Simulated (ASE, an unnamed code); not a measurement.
**A faulty run on bare YSe nanowire along [001] (64 atoms)**

Program: the unnamed code. The cell: 32 Y and 32 Se.

The input, input.yaml:

```yaml
crystal:
  lattice:
    - [17.5545, 0.0, 0.0]
    - [0.0, 17.5545, 0.0]
    - [0.0, 0.0, 11.406]
  atoms:
    - { symbol: "Y", position: [0.25637, 0.25679, 0.99737] }
    - { symbol: Se, position: [0.25717, 0.25708, 0.24889] }
    - { symbol: "Y", position: [0.25705, 0.25689, 0.50392] }
    - { symbol: Se, position: [0.25574, 0.2564, 0.75085] }
    - { symbol: Se, position: [0.25632, 0.41887, 0.00161] }
    - { symbol: "Y", position: [0.25704, 0.58074, 0.99938] }
    - { symbol: "Y", position: [0.25745, 0.41876, 0.25129] }
    - { symbol: Se, position: [0.25707, 0.58287, 0.25243] }
    - { symbol: Se, position: [0.25651, 0.4204, 0.50226] }
    - { symbol: "Y", position: [0.25488, 0.57939, 0.49947] }
    - { symbol: "Y", position: [0.25392, 0.41644, 0.74875] }
    - { symbol: Se, position: [0.25884, 0.58122, 0.75081] }
    - { symbol: Se, position: [0.25375, 0.7424, 0.99952] }
    - { symbol: "Y", position: [0.25554, 0.74539, 0.24844] }
    - { symbol: Se, position: [0.25492, 0.74329, 0.49979] }
    - { symbol: "Y", position: [0.25875, 0.74241, 0.74989] }
    - { symbol: "Y", position: [0.58105, 0.25557, 0.0001] }
    - { symbol: Se, position: [0.41898, 0.25592, 0.99915] }
    [... 40 atom lines left out ...]
    - { symbol: Se, position: [0.74294, 0.42169, 0.75122] }
    - { symbol: "Y", position: [0.74426, 0.58092, 0.75138] }
    - { symbol: "Y", position: [0.74463, 0.74306, 0.00068] }
    - { symbol: Se, position: [0.7435, 0.74479, 0.25208] }
    - { symbol: "Y", position: [0.74359, 0.74333, 0.50048] }
    - { symbol: Se, position: [0.74167, 0.7448, 0.74892] }
kpoints:
  mp_grid: { grid: [1, 1, 1] }
hamiltonian:
  xc: pbe
  hubbard: { sites: [{ species: "Y", l: d, u_eff: -5.0 }] }
scf:
  occupations: { method: fermi_dirac, width: 0.025 }
  max_iter: 80
output:
  forces: true
```

Run with:

```console
$ dft run input.yaml --threads 8 --pin off --max-ram 15872MiB --backend cpu --events-out ev --progress --plain --runs-dir out
```

Numbers of over 12 decimals in the logs are rounded to 6 here.

The program printed:

```text
Y: projections on atomic orbitals take those of the free atom [Ar 3d10] 4s2 4p6 4d1 5s2, of charge +0.00 (hamiltonian.pseudopotentials.projection_atoms); the dataset's partial waves leave at most 3.7e-6 of an orbital's norm unspanned inside its sphere
Se: projections on atomic orbitals take those of the free atom [Ar] 3d10 4s2 4p4, of charge +0.00 (hamiltonian.pseudopotentials.projection_atoms); the dataset's partial waves leave at most 2.3e-6 of an orbital's norm unspanned inside its sphere
Engine: dft, aarch64-unknown-linux-gnu
Pseudopotentials: kind: paw
Pseudopotential: Y, paw, valence charge 11, recommended cutoff 420 eV (normal), Y.paw
Pseudopotential: Se, paw, valence charge 16, recommended cutoff 420 eV (normal), Se.paw
[... 5 lines on functional and potentials left out ...]
Crystal: 64 atoms, lattice volume = 3514.878 Å³
Basis set: ecut = 420 eV, 68619 PW (Γ), exchange–correlation on 240×240×160 points (8 copies of the dense FFT grid, shifted against one another)
Bands: 496, of which v1, the nominal top of the filled ones, is band 432 counted from 1 (431 counted from 0)
Symmetry: 1 space group operations
Space group: P1 (ITA 1), of the structure as read, at distance tolerance 1.5e-4 Å
k-points: 1
[... 5 lines on functional and potentials left out ...]
Initial density: superposition of atomic densities (neutral atoms: chi_scale 0, normalization atom)
Initial wavefunctions: pseudopotential atomic-orbital guess
Functional: x = pbe(κ = 0.804, μ = 0.219515), c = pbe(β = 0.066725)
SCF iter   1: F=—  HF=-298435.151644 eV  |F-HF|=—  |Δ(HF+E_count)|=         —  Δρ=1.64e-2  dr2=8.04e1  ethr=3.10e-3  ⟨swp⟩=6.0  Hψ=1786  notcnv=0  defer=10
preconditioner: auto → LDOS  [insulator: Δε(μ)=0.224 eV  Ē_g=6.981 eV  σ=0.025 eV  W_gap=0.98  n_scr=598 (ndim 8)  ℏωp=10.6 eV  f_vac=0.466  D(μ)=2.72/eV (n_scr^D=4)  ε∞_Penn≈3.3  β→1.0]
SCF iter   2: F=—  HF=-298413.310956 eV  |F-HF|=—  |Δ(HF+E_count)|=    2.18e1  Δρ=1.84e-2  dr2=1.32e2  ethr=3.10e-3  ⟨swp⟩=8.0  Hψ=971  notcnv=0  defer=34
SCF iter   3: F=—  HF=-298403.654447 eV  |F-HF|=—  |Δ(HF+E_count)|=    9.66e0  Δρ=6.14e-3  dr2=1.18e1  ethr=3.10e-3  ⟨swp⟩=4.0  Hψ=785  notcnv=0  defer=33
SCF iter   4: F=—  HF=-298401.095368 eV  |F-HF|=—  |Δ(HF+E_count)|=    2.56e0  Δρ=3.19e-3  dr2=3.40e0  ethr=1.36e-3  ⟨swp⟩=3.0  Hψ=621  notcnv=0  defer=33
SCF iter   5: F=—  HF=-298400.699624 eV  |F-HF|=—  |Δ(HF+E_count)|=   3.96e-1  Δρ=1.50e-3  dr2=4.38e-1  ethr=3.94e-4  ⟨swp⟩=4.0  Hψ=628  notcnv=0  defer=33
SCF iter   6: F=—  HF=-298400.625055 eV  |F-HF|=—  |Δ(HF+E_count)|=   7.46e-2  Δρ=6.43e-4  dr2=5.99e-2  ethr=5.07e-5  ⟨swp⟩=6.0  Hψ=786  notcnv=0  defer=33
SCF iter   7: F=—  HF=-298400.621720 eV  |F-HF|=—  |Δ(HF+E_count)|=   3.33e-3  Δρ=3.71e-4  dr2=1.64e-2  ethr=6.94e-6  ⟨swp⟩=2.0  Hψ=618  notcnv=0  defer=33
SCF iter   8: F=—  HF=-298400.620529 eV  |F-HF|=—  |Δ(HF+E_count)|=   1.19e-3  Δρ=2.18e-4  dr2=6.58e-3  ethr=1.90e-6  ⟨swp⟩=2.0  Hψ=580  notcnv=0  defer=33
SCF iter   9: F=—  HF=-298400.619933 eV  |F-HF|=—  |Δ(HF+E_count)|=   5.96e-4  Δρ=9.09e-5  dr2=1.01e-3  ethr=7.61e-7  ⟨swp⟩=2.0  Hψ=599  notcnv=0  defer=33
SCF iter  10: F=—  HF=-298400.619852 eV  |F-HF|=—  |Δ(HF+E_count)|=   8.04e-5  Δρ=6.18e-5  dr2=3.69e-4  ethr=1.17e-7  ⟨swp⟩=2.0  Hψ=708  notcnv=0  defer=33
SCF iter  11: F=—  HF=-298400.619858 eV  |F-HF|=—  |Δ(HF+E_count)|=   5.93e-6  Δρ=3.35e-5  dr2=9.73e-5  ethr=4.27e-8  ⟨swp⟩=2.0  Hψ=708  notcnv=0  defer=33
SCF iter  12: F=—  HF=-298400.619926 eV  |F-HF|=—  |Δ(HF+E_count)|=   6.77e-5  Δρ=1.98e-5  dr2=2.83e-5  ethr=1.13e-8  ⟨swp⟩=3.0  Hψ=573  notcnv=0  defer=33
SCF iter  13: F=—  HF=-298400.619926 eV  |F-HF|=—  |Δ(HF+E_count)|=   7.76e-8  Δρ=1.15e-5  dr2=1.01e-5  ethr=3.27e-9  ⟨swp⟩=2.0  Hψ=708  notcnv=0  defer=33
SCF iter  14: F=—  HF=-298400.619926 eV  |F-HF|=—  |Δ(HF+E_count)|=   7.95e-8  Δρ=6.08e-6  dr2=2.76e-6  ethr=1.17e-9  ⟨swp⟩=2.0  Hψ=708  notcnv=0  defer=33
SCF iter  15: F=—  HF=-298400.619926 eV  |F-HF|=—  |Δ(HF+E_count)|=   2.41e-7  Δρ=3.18e-6  dr2=8.00e-7  ethr=3.19e-10  ⟨swp⟩=2.0  Hψ=708  notcnv=0  defer=33
SCF iter  16: F=—  HF=-298400.619926 eV  |F-HF|=—  |Δ(HF+E_count)|=   5.66e-8  Δρ=1.93e-6  dr2=2.80e-7  ethr=9.26e-11  ⟨swp⟩=2.0  Hψ=705  notcnv=0  defer=33
SCF iter  17: F=—  HF=-298400.619926 eV  |F-HF|=—  |Δ(HF+E_count)|=   2.90e-8  Δρ=1.11e-6  dr2=1.02e-7  ethr=1.16e-11  ⟨swp⟩=5.0  Hψ=1348  notcnv=0
SCF iter  18: F=-298400.619926 eV  HF=-298400.619926 eV  |F-HF|=2.65e-8  |Δ(HF+E_count)|=   3.14e-9  Δρ=7.01e-7  dr2=4.02e-8  ethr=1.16e-11  ⟨swp⟩=4.0  Hψ=1244  notcnv=0
SCF 1 converged in 18 iterations: F = -298400.619926 eV  dr2 = 4.02e-8
[...]
SCF converged after 18 iterations
Free energy (F): -298400.619926 eV
Harris-Foulkes:  -298400.619926 eV  (|F-HF|=2.65e-8)
Internal energy: -298400.499633 eV  (E = F + TS)
E sigma→0 (E₀):  -298400.559780 eV
Entropy (-TS):   -0.120293 eV (-1.880 meV/atom)
Fermi energy:    3.550119 eV
--- Per-component energies (eV) ---
  E_band       = -21204.042580
  E_kinetic    = 13637.238253
  E_local      = -388222.245066  (includes V_loc(G=0)·N_el)
  E_nonlocal   = -17453.019563
  E_hartree    = 187605.778925
  E_xc         = -8906.966022
  E_vxc        = -9551.734345  (∫ρ·V_xc dr)
  E_hubbard    = -147.221041  (on-site DFT+U / exact-exchange correction)
  E_vhub       = -98.953761  (the Hubbard potential's part of the band-sum identity)
  E_paw        = -151595.688184  (= ΣΔE_a)
  E_vpaw       = 5273.105597  (= ΣTr[D̂ρ^β])
  E_aug_tail   = -0.018398  (compensation charges beyond the density's cutoff)
  E_ewald      = 66681.641463
  E_smearing   = -0.120293  (= −TS)
  E_closure    = 0.000000  (closes the sum)
  Σ components = -298400.619926   (vs F -298400.619926, Δ=0.00e0)
--- Forces (eV/Å), atoms counted from 1 ---
  atom   1  Y      1.70890352     1.73561044     0.15687848
  atom   2  Se    -0.77280122    -0.73241429     0.14712236
  atom   3  Y      1.61167184     1.74713786    -0.21150738
  atom   4  Se    -0.70576314    -0.84451022    -0.04620607
  atom   5  Se    -0.74355389    -0.47216938    -0.10196569
  atom   6  Y      1.35882047    -0.04322720     0.10790349
  atom   7  Y      1.14112227     0.16190079    -0.01366216
  atom   8  Se    -0.82998821     0.30148111    -0.20251213
  atom   9  Se    -0.89467808    -0.74129817    -0.15512339
  atom  10  Y      1.44175854     0.22139062     0.10590423
  atom  11  Y      1.52223610     0.36632837     0.19005715
  atom  12  Se    -1.10001495     0.25936557    -0.04583848
  atom  13  Se    -0.53875429     0.76361838    -0.02829598
  atom  14  Y      1.75633548    -1.74877808     0.07440826
[...]
atom  63  Y     -1.78483659    -1.60591192    -0.00038833
  atom  64  Se     0.91660182     0.63276235     0.12716886
  max |Σ_I F_I| component: 1.32e-4 eV/Å
Occupation matrices written to <dir>
```

The job ended after 48 s (8 threads of Arm Neoverse V2, shared host; peak memory 4.9 GiB; 6.1 min of CPU time).

Against a sound run (Kohn-Sham DFT, PBE, PAW (set soft_2), plane waves):

* r.m.s. difference of force components: 233.5 meV/Å
* longest difference of force vectors: 837 meV/Å
* force difference over r.m.s. force: 40.07 %

**Question.** What is wrong with this input, and how is it mended?

A negative U: hamiltonian.hubbard = {"sites": [{"species": "Y", "l": "d", "u_eff": -5.0}]}.

The fix is to take out hamiltonian.hubbard.

The run converged all the same, so the exit status doesn't show the fault.

[Logs are printed without paths, hosts, clocks, repeated set-up lines and the standing remarks that a program may print on its own settings, such as how far it seeks lower states.]

[Hosts, paths, dates, database ids (printed as entryN), source tags and the programs' standing remarks are cut or masked in the printed files.]
